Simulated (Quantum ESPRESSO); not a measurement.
# MgS (Niningerite): band edges, effective masses and transport, part 3 of 4

How do electrons and holes move in MgS (Niningerite)? Find the band edges, their curvature and the transport coefficients against doping.

Quantum ESPRESSO 7.5; DFT PBEsol, scalar-relativistic, plane waves, PseudoDojo norm-conserving pseudopotentials.

So far, gap on the ground-state mesh (eV): step 2 (a first look on a coarse mesh) 2.70; step 3 (ground state) 2.70.

### Step 4. Bands over the whole zone

Transport needs the bands over the whole zone. They are solved at fixed density on 22×22×22 points, with empty bands.

nscf.in

```
 &control
  verbosity = 'high'
    calculation='nscf',
    prefix='x',
    outdir='./tmp',
    pseudo_dir='./pseudo',
 /
 &system
  nbnd = 16
    ibrav=0,
    nat=2,
    ntyp=2,
    ecutwfc=84.0,
    occupations='fixed',
 /
 &electrons
  diago_full_acc = .true.
  diago_thr_init = 1.0d-9
    conv_thr=1.0d-12,
    mixing_beta=0.7,
    electron_maxstep=100,
 /
ATOMIC_SPECIES
 Mg     24.3050  Mg.upf
 S      32.0600  S.upf
CELL_PARAMETERS angstrom
     0.000000000    2.601650000    2.601650000
     2.601650000    0.000000000    2.601650000
     2.601650000    2.601650000    0.000000000
ATOMIC_POSITIONS crystal
 Mg     0.000000000   0.000000000   0.000000000
 S      0.500000000   0.500000000   0.500000000
K_POINTS automatic
 22 22 22 0 0 0
```

The run is started by

```bash
> OMP_NUM_THREADS=1 mpirun -n 4 pw.x -nk 4 -in nscf.in > nscf.out
```

The log of the run:

```text
[banner, memory and clock lines left out]
Program PWSCF v.7.5

     Atomic positions and unit cell read from directory:
     ./tmp/x.save/

     Message from routine setup:
     using ibrav=0 with symmetry is DISCOURAGED, use correct ibrav instead

     G-vector sticks info

     bravais-lattice index     =            0
     lattice parameter (alat)  =       6.9528  a.u.
     unit-cell volume          =     237.6694 (a.u.)^3
     number of atoms/cell      =            2
     number of atomic types    =            2
     number of electrons       =        16.00
     number of Kohn-Sham states=           16
     kinetic-energy cutoff     =      84.0000  Ry
     charge density cutoff     =     336.0000  Ry
     Exchange-correlation= PBESOL
                           (   1   4  10   8   0   0   0)

     celldm(1)=   6.952848  celldm(2)=   0.000000  celldm(3)=   0.000000
     celldm(4)=   0.000000  celldm(5)=   0.000000  celldm(6)=   0.000000

     crystal axes: (cart. coord. in units of alat)
               a(1) = (   0.000000   0.707107   0.707107 )
               a(2) = (   0.707107   0.000000   0.707107 )
               a(3) = (   0.707107   0.707107   0.000000 )

     reciprocal axes: (cart. coord. in units 2 pi/alat)
               b(1) = ( -0.707107  0.707107  0.707107 )
               b(2) = (  0.707107 -0.707107  0.707107 )
               b(3) = (  0.707107  0.707107 -0.707107 )

     PseudoPot. # 1 for Mg read from file:
     ./pseudo/Mg.upf
     Pseudo is Norm-conserving, Zval = 10.0
     Using radial grid of 1510 points,  4 beta functions with:
                l(1) =   0
                l(2) =   0
                l(3) =   1
                l(4) =   1

     PseudoPot. # 2 for S  read from file:
     ./pseudo/S.upf
     Pseudo is Norm-conserving + core correction, Zval =  6.0
     Using radial grid of 1146 points,  6 beta functions with:
                l(1) =   0
                l(2) =   0
                l(3) =   1
                l(4) =   1
                l(5) =   2
                l(6) =   2

     atomic species   valence    mass     pseudopotential
     Mg               10.00    24.30500     Mg( 1.00)
     S                 6.00    32.06000     S ( 1.00)

     48 Sym. Ops., with inversion, found

   Cartesian axes

     site n.     atom                  positions (alat units)
         1        Mg     tau(   1) = (   0.0000000   0.0000000   0.0000000  )
         2        S      tau(   2) = (   0.7071068   0.7071068   0.7071068  )

   Crystallographic axes

     site n.     atom                  positions (cryst. coord.)
         1        Mg     tau(   1) = (  0.0000000  0.0000000  0.0000000  )
         2        S      tau(   2) = (  0.5000000  0.5000000  0.5000000  )

     number of k points=   328
                       cart. coord. in units 2pi/alat
        k(    1) = (   0.0000000   0.0000000   0.0000000), wk =   0.0001878
        k(    2) = (   0.0321412   0.0321412  -0.0321412), wk =   0.0015026
        k(    3) = (   0.0642824   0.0642824  -0.0642824), wk =   0.0015026
        k(    4) = (   0.0964237   0.0964237  -0.0964237), wk =   0.0015026
        k(    5) = (   0.1285649   0.1285649  -0.1285649), wk =   0.0015026
        k(    6) = (   0.1607061   0.1607061  -0.1607061), wk =   0.0015026
        [...]

                       cryst. coord.
        k(    1) = (   0.0000000   0.0000000   0.0000000), wk =   0.0001878
        k(    2) = (   0.0000000   0.0000000   0.0454545), wk =   0.0015026
        k(    3) = (   0.0000000   0.0000000   0.0909091), wk =   0.0015026
        k(    4) = (   0.0000000   0.0000000   0.1363636), wk =   0.0015026
        k(    5) = (   0.0000000   0.0000000   0.1818182), wk =   0.0015026
        k(    6) = (  -0.0000000  -0.0000000   0.2272727), wk =   0.0015026
        [...]

     Dense  grid:    24693 G-vectors     FFT dimensions: (  45,  45,  45)

     Dynamical RAM for                 wfc:       0.75 MB

     Dynamical RAM for     wfc (w. buffer):       0.75 MB

     Dynamical RAM for           str. fact:       0.75 MB

     Dynamical RAM for           local pot:       0.00 MB

     Dynamical RAM for          nlocal pot:       1.23 MB

     Dynamical RAM for                qrad:       2.94 MB

     Dynamical RAM for          rho,v,vnew:       3.22 MB

     Dynamical RAM for           G-vectors:       1.60 MB

     Dynamical RAM for          h,s,v(r/c):       0.05 MB

     Dynamical RAM for          <psi|beta>:       0.01 MB

     Dynamical RAM for                 psi:       1.51 MB

     Dynamical RAM for                hpsi:       1.51 MB

     Dynamical RAM for      wfcinit/wfcrot:       1.51 MB

     The potential is recalculated from file :
     ./tmp/x.save/charge-density

     Starting wfcs are    9 randomized atomic wfcs +    7 random wfcs

     Band Structure Calculation
     Davidson diagonalization with overlap

     Computing kpt #:     1  of    82 on this pool

     Computing kpt #:     2  of    82 on this pool

     Computing kpt #:     3  of    82 on this pool

     Computing kpt #:     4  of    82 on this pool

     Computing kpt #:     5  of    82 on this pool

     Computing kpt #:     6  of    82 on this pool

     Computing kpt #:     7  of    82 on this pool

     Computing kpt #:     8  of    82 on this pool

     Computing kpt #:     9  of    82 on this pool

     Computing kpt #:    10  of    82 on this pool

     Computing kpt #:    11  of    82 on this pool

     Computing kpt #:    12  of    82 on this pool

     Computing kpt #:    13  of    82 on this pool

     Computing kpt #:    14  of    82 on this pool

     Computing kpt #:    15  of    82 on this pool

     Computing kpt #:    16  of    82 on this pool

[...]
Computing kpt #:    75  of    82 on this pool

     Computing kpt #:    76  of    82 on this pool

     Computing kpt #:    77  of    82 on this pool

     Computing kpt #:    78  of    82 on this pool

     Computing kpt #:    79  of    82 on this pool

     Computing kpt #:    80  of    82 on this pool

     Computing kpt #:    81  of    82 on this pool

     Computing kpt #:    82  of    82 on this pool

     ethr =  1.00E-09,  avg # of iterations = 30.3

     End of band structure calculation

          k = 0.0000 0.0000 0.0000 (  3119 PWs)   bands (ev):

   -68.0909 -35.0342 -35.0342 -35.0342  -6.3669   6.3117   6.3117   6.3117
     9.9013  14.1543  14.1543  14.1543  16.5739  16.5739  18.6236  19.4388

          k = 0.0321 0.0321-0.0321 (  3116 PWs)   bands (ev):

   -68.0909 -35.0344 -35.0342 -35.0342  -6.3463   6.1344   6.2972   6.2972
    10.0522  14.0786  14.1983  14.1983  16.4350  16.4350  18.8097  19.4034

          k = 0.0643 0.0643-0.0643 (  3083 PWs)   bands (ev):

   -68.0909 -35.0347 -35.0343 -35.0343  -6.2850   5.6823   6.2557   6.2557
    10.4120  13.9176  14.3120  14.3120  16.1355  16.1355  19.0319  19.5937

          k = 0.0964 0.0964-0.0964 (  3080 PWs)   bands (ev):

   -68.0909 -35.0354 -35.0344 -35.0344  -6.1852   5.0871   6.1926   6.1926
    10.8048  13.8138  14.4204  14.4204  15.8884  15.8884  18.8360  20.3976

     [... levels at further points cut ...]
          k =-0.7071 0.3214-0.0000 (  3102 PWs)   bands (ev):

   -68.0905 -35.0387 -35.0382 -35.0368  -4.6194   2.8777   3.2087   3.9347
    11.4283  13.6444  14.3749  14.6444  20.3803  20.7191  21.8600  21.9747

     highest occupied, lowest unoccupied level (ev):     6.3117    9.0143

     XML data file, pseudopotentials, collected wavefunctions
```

Wall time 51 s (4 MPI ranks of Arm Neoverse V1, shared host); peak memory 0.08 GiB.

This step gave:

| Property | Result |
| --- | --- |
| gap on the band mesh | 2.703 eV |

### Step 5. Curvature at the band edges

The curvature is taken from levels at small steps around each extremum, in 13 directions and at two step lengths.

bands.in, as its differences from nscf.in of step 4:

```diff
@@ -2,3 +2,3 @@
   verbosity = 'high'
-    calculation='nscf',
+    calculation='bands',
     prefix='x',
@@ -32,3 +32,12 @@
  S      0.500000000   0.500000000   0.500000000
-K_POINTS automatic
- 22 22 22 0 0 0
+K_POINTS crystal
+ 159
+   0.000000000 -0.500000000 -0.500000000 1
+   0.000000000 -0.483437382 -0.483437382 1
+   0.016562618 -0.500000000 -0.483437382 1
+   0.016562618 -0.483437382 -0.500000000 1
+   0.011711540 -0.488288460 -0.476576921 1
+  -0.011711540 -0.488288460 -0.500000000 1
+   0.011711540 -0.476576921 -0.488288460 1
+  -0.011711540 -0.500000000 -0.488288460 1
+      [... 151 more points cut here ...]
```

The run is started by

```bash
> OMP_NUM_THREADS=1 mpirun -n 4 pw.x -nk 4 -in bands.in > bands.out
```

The log of the run:

```text
[banner, memory and clock lines left out]
Program PWSCF v.7.5

     Atomic positions and unit cell read from directory:
     ./tmp/x.save/

     Message from routine setup:
     using ibrav=0 with symmetry is DISCOURAGED, use correct ibrav instead

     G-vector sticks info

     bravais-lattice index     =            0
     lattice parameter (alat)  =       6.9528  a.u.
     unit-cell volume          =     237.6694 (a.u.)^3
     number of atoms/cell      =            2
     number of atomic types    =            2
     number of electrons       =        16.00
     number of Kohn-Sham states=           16
     kinetic-energy cutoff     =      84.0000  Ry
     charge density cutoff     =     336.0000  Ry
     Exchange-correlation= PBESOL
                           (   1   4  10   8   0   0   0)

     celldm(1)=   6.952848  celldm(2)=   0.000000  celldm(3)=   0.000000
     celldm(4)=   0.000000  celldm(5)=   0.000000  celldm(6)=   0.000000

     crystal axes: (cart. coord. in units of alat)
               a(1) = (   0.000000   0.707107   0.707107 )
               a(2) = (   0.707107   0.000000   0.707107 )
               a(3) = (   0.707107   0.707107   0.000000 )

     reciprocal axes: (cart. coord. in units 2 pi/alat)
               b(1) = ( -0.707107  0.707107  0.707107 )
               b(2) = (  0.707107 -0.707107  0.707107 )
               b(3) = (  0.707107  0.707107 -0.707107 )

     PseudoPot. # 1 for Mg read from file:
     ./pseudo/Mg.upf
     Pseudo is Norm-conserving, Zval = 10.0
     Using radial grid of 1510 points,  4 beta functions with:
                l(1) =   0
                l(2) =   0
                l(3) =   1
                l(4) =   1

     PseudoPot. # 2 for S  read from file:
     ./pseudo/S.upf
     Pseudo is Norm-conserving + core correction, Zval =  6.0
     Using radial grid of 1146 points,  6 beta functions with:
                l(1) =   0
                l(2) =   0
                l(3) =   1
                l(4) =   1
                l(5) =   2
                l(6) =   2

     atomic species   valence    mass     pseudopotential
     Mg               10.00    24.30500     Mg( 1.00)
     S                 6.00    32.06000     S ( 1.00)

     48 Sym. Ops., with inversion, found

   Cartesian axes

     site n.     atom                  positions (alat units)
         1        Mg     tau(   1) = (   0.0000000   0.0000000   0.0000000  )
         2        S      tau(   2) = (   0.7071068   0.7071068   0.7071068  )

   Crystallographic axes

     site n.     atom                  positions (cryst. coord.)
         1        Mg     tau(   1) = (  0.0000000  0.0000000  0.0000000  )
         2        S      tau(   2) = (  0.5000000  0.5000000  0.5000000  )

     number of k points=   159
                       cart. coord. in units 2pi/alat
        k(    1) = (  -0.7071068   0.0000000   0.0000000), wk =   0.0125786
        k(    2) = (  -0.6836837  -0.0000000   0.0000000), wk =   0.0125786
        k(    3) = (  -0.7071068   0.0234231   0.0000000), wk =   0.0125786
        k(    4) = (  -0.7071068   0.0000000   0.0234231), wk =   0.0125786
        k(    5) = (  -0.6905442   0.0165626   0.0000000), wk =   0.0125786
        k(    6) = (  -0.6905442  -0.0165626   0.0000000), wk =   0.0125786
        [...]

                       cryst. coord.
        k(    1) = (   0.0000000  -0.5000000  -0.5000000), wk =   0.0125786
        k(    2) = (   0.0000000  -0.4834374  -0.4834374), wk =   0.0125786
        k(    3) = (   0.0165626  -0.5000000  -0.4834374), wk =   0.0125786
        k(    4) = (   0.0165626  -0.4834374  -0.5000000), wk =   0.0125786
        k(    5) = (   0.0117115  -0.4882885  -0.4765769), wk =   0.0125786
        k(    6) = (  -0.0117115  -0.4882885  -0.5000000), wk =   0.0125786
        [...]

     Dense  grid:    24693 G-vectors     FFT dimensions: (  45,  45,  45)

     Dynamical RAM for                 wfc:       0.75 MB

     Dynamical RAM for     wfc (w. buffer):       0.75 MB

     Dynamical RAM for           str. fact:       0.75 MB

     Dynamical RAM for           local pot:       0.00 MB

     Dynamical RAM for          nlocal pot:       1.23 MB

     Dynamical RAM for                qrad:       2.94 MB

     Dynamical RAM for          rho,v,vnew:       3.22 MB

     Dynamical RAM for           G-vectors:       1.60 MB

     Dynamical RAM for          h,s,v(r/c):       0.05 MB

     Dynamical RAM for          <psi|beta>:       0.01 MB

     Dynamical RAM for                 psi:       1.51 MB

     Dynamical RAM for                hpsi:       1.51 MB

     Dynamical RAM for      wfcinit/wfcrot:       1.51 MB

     The potential is recalculated from file :
     ./tmp/x.save/charge-density

     Starting wfcs are    9 randomized atomic wfcs +    7 random wfcs

     Band Structure Calculation
     Davidson diagonalization with overlap

     Computing kpt #:     1  of    40 on this pool

     Computing kpt #:     2  of    40 on this pool

     Computing kpt #:     3  of    40 on this pool

     Computing kpt #:     4  of    40 on this pool

     Computing kpt #:     5  of    40 on this pool

     Computing kpt #:     6  of    40 on this pool

     Computing kpt #:     7  of    40 on this pool

     Computing kpt #:     8  of    40 on this pool

     Computing kpt #:     9  of    40 on this pool

     Computing kpt #:    10  of    40 on this pool

     Computing kpt #:    11  of    40 on this pool

     Computing kpt #:    12  of    40 on this pool

     Computing kpt #:    13  of    40 on this pool

     Computing kpt #:    14  of    40 on this pool

     Computing kpt #:    15  of    40 on this pool

     Computing kpt #:    16  of    40 on this pool

[...]
Computing kpt #:    33  of    40 on this pool

     Computing kpt #:    34  of    40 on this pool

     Computing kpt #:    35  of    40 on this pool

     Computing kpt #:    36  of    40 on this pool

     Computing kpt #:    37  of    40 on this pool

     Computing kpt #:    38  of    40 on this pool

     Computing kpt #:    39  of    40 on this pool

     Computing kpt #:    40  of    40 on this pool

     ethr =  1.00E-09,  avg # of iterations = 33.9

     End of band structure calculation

          k =-0.7071 0.0000 0.0000 (  3058 PWs)   bands (ev):

   -68.0905 -35.0402 -35.0367 -35.0367  -4.6661   2.0645   4.6094   4.6094
     9.0143  10.5667  18.1759  19.0114  19.5808  19.5808  21.8438  21.8438

          k =-0.6837-0.0000 0.0000 (  3086 PWs)   bands (ev):

   -68.0905 -35.0402 -35.0367 -35.0367  -4.6722   2.0732   4.6128   4.6128
     9.0259  10.5723  18.1425  19.0009  19.5405  19.5405  21.8880  21.8880

          k =-0.7071 0.0234 0.0000 (  3080 PWs)   bands (ev):

   -68.0905 -35.0402 -35.0367 -35.0367  -4.6656   2.0690   4.5970   4.6001
     9.0354  10.5885  18.1478  18.8264  19.5851  19.7481  21.8417  21.8451

          k =-0.7071 0.0000 0.0234 (  3080 PWs)   bands (ev):

   -68.0905 -35.0402 -35.0367 -35.0367  -4.6656   2.0690   4.5970   4.6001
     9.0354  10.5885  18.1478  18.8264  19.5851  19.7481  21.8417  21.8451

     [... levels at further points cut ...]
          k = 0.0101-0.0101-0.0101 (  3119 PWs)   bands (ev):

   -68.0909 -35.0342 -35.0342 -35.0342  -6.3649   6.2932   6.3102   6.3102
     9.9172  14.1462  14.1588  14.1588  16.5589  16.5589  18.6435  19.4344

     XML data file, pseudopotentials, collected wavefunctions
```

The job ended after 24 s (4 MPI ranks; peak memory 0.09 GiB).

Numbers from this step:

* gap: 2.703 eV
* least direct gap at the extrema: 3.590 eV

Principal masses from central differences at 0.008 and 0.03 1/Å; none where several bands meet, where no mass tensor could be fitted or where the gap at the point is too small for a parabola; 0.04 and 0.08 1/Å away from Γ, extrapolated to zero step, since the plane-wave count jumps with k. Band extrema:

| band | point | k1 | k2 | k3 | valleys in the zone | degeneracy | E - E_VBM (eV) | direct gap there (eV) | m1 (m_e) | m2 (m_e) | m3 (m_e) | DOS mass of one valley (m_e) | conductivity mass (m_e) | non-parabolicity (1/eV) |
| --- | --- | --- | --- | --- | --- | --- | --- | --- | --- | --- | --- | --- | --- | --- |
| conduction | X | 0 | -0.5 | -0.5 | 3 | 1 | 2.703 | 4.405 | 0.289 | 0.289 | 0.527 | 0.353 | 0.34 | - |
| conduction | Γ | 0 | 0 | 0 | 1 | 1 | 3.59 | 3.59 | 0.214 | 0.214 | 0.214 | 0.214 | 0.214 | - |
| valence | Γ | 0 | 0 | 0 | 1 | 3 | 0 | 3.59 | - | - | - | - | - | - |

Cartesian directions of the cell. Directional masses, by row:

| band | point | branch from the edge | offset from the edge (eV) | m along 100 (m_e) | m along 010 (m_e) | m along 001 (m_e) | m along 110 (m_e) | m along 101 (m_e) | m along 011 (m_e) | m along 111 (m_e) |
| --- | --- | --- | --- | --- | --- | --- | --- | --- | --- | --- |
| conduction | X | 1 | 0 | 0.527 | 0.289 | 0.289 | 0.373 | 0.373 | 0.289 | 0.34 |
| conduction | Γ | 1 | 0 | 0.214 | 0.214 | 0.214 | 0.214 | 0.214 | 0.214 | 0.214 |
| valence | Γ | 1 | 0 | 0.934 | 0.934 | 0.934 | 9.83 | 9.83 | 9.83 | 2.36 |
| valence | Γ | 2 | 0 | 0.934 | 0.934 | 0.934 | 0.933 | 0.933 | 0.933 | 2.36 |
| valence | Γ | 3 | 0 | 0.243 | 0.243 | 0.243 | 0.197 | 0.197 | 0.197 | 0.185 |

Band alignment, in eV, zero at the valence-band maximum:

|  | energy (eV) |
| --- | --- |
| conduction X | 2.70 |
| conduction Γ | 3.59 |
| valence Γ | 0.00 |
| valence Γ | 0.00 |
| valence Γ | 0.00 |

The refined gap is 2.703 eV, within a few meV of the value on the ground-state mesh. The valence top is threefold here, which spin–orbit coupling would split.

[end of part 3 of 4]

[Launcher and loader lines and one remark on files are left out of these logs.]

[Logs are printed without paths, hosts, clocks, repeated set-up lines and the standing remarks that a program may print on its own settings, such as how far it seeks lower states.]

[Hosts, paths, dates, database ids (printed as entryN), source tags and the programs' standing remarks are cut or masked in the printed files.]
